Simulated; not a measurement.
Records of electronic-structure calculations.

```
HfO2 (P2_1/c): phonons and vibrational spectra
1.0
     5.04779    0.00000   -0.01032
     0.00000    5.14063    0.00000
    -0.85740    0.00000    5.14534
Hf O
4 8
Direct
  0.27777 0.04276 0.20834
  0.72223 0.54276 0.29166
  0.72223 0.95724 0.79166
  0.27777 0.45724 0.70834
  0.44627 0.75851 0.48126
  0.55373 0.25851 0.01874
  0.55373 0.24149 0.51874
  0.44627 0.74149 0.98126
  0.07289 0.34083 0.33776
  0.92711 0.84083 0.16224
  0.92711 0.65917 0.66224
  0.07289 0.15917 0.83776
# method: DFT LDA, scalar-relativistic, plane waves, PAW; PAW set soft_1
# program: unnamed code
# settings of one run: cutoff 420 eV, 4×4×4 k-mesh, fixed occupations, PAW set soft 1
# cost: 3 runs, 6.3 min in all on 4 threads of Arm Neoverse V1, shared host (the runs of this entry)
# notes: Spin-orbit coupling is left out, which can matter for the heavy elements here. The PAW files were made for PBE and serve the other functionals too. These are harmonic frequencies at zero temperature: anharmonic shifts, linewidths and thermal expansion are left out.
# space group after relaxation (within 0.01 Å): P2_1/c
# volume per atom: 11.1 Å³
# gap on the k-mesh: 3.94 eV
# highest optical mode at the zone centre (no LO-TO term): 772 cm⁻¹
# lowest optical zone-centre mode: 123 cm⁻¹
# imaginary modes at Γ (the only wavevector solved): none
```

[Logs are printed without paths, hosts, clocks, repeated set-up lines and the standing remarks that a program may print on its own settings, such as how far it seeks lower states.]

[Hosts, paths, dates, database ids (printed as entryN), source tags and the programs' standing remarks are cut or masked in the printed files.]
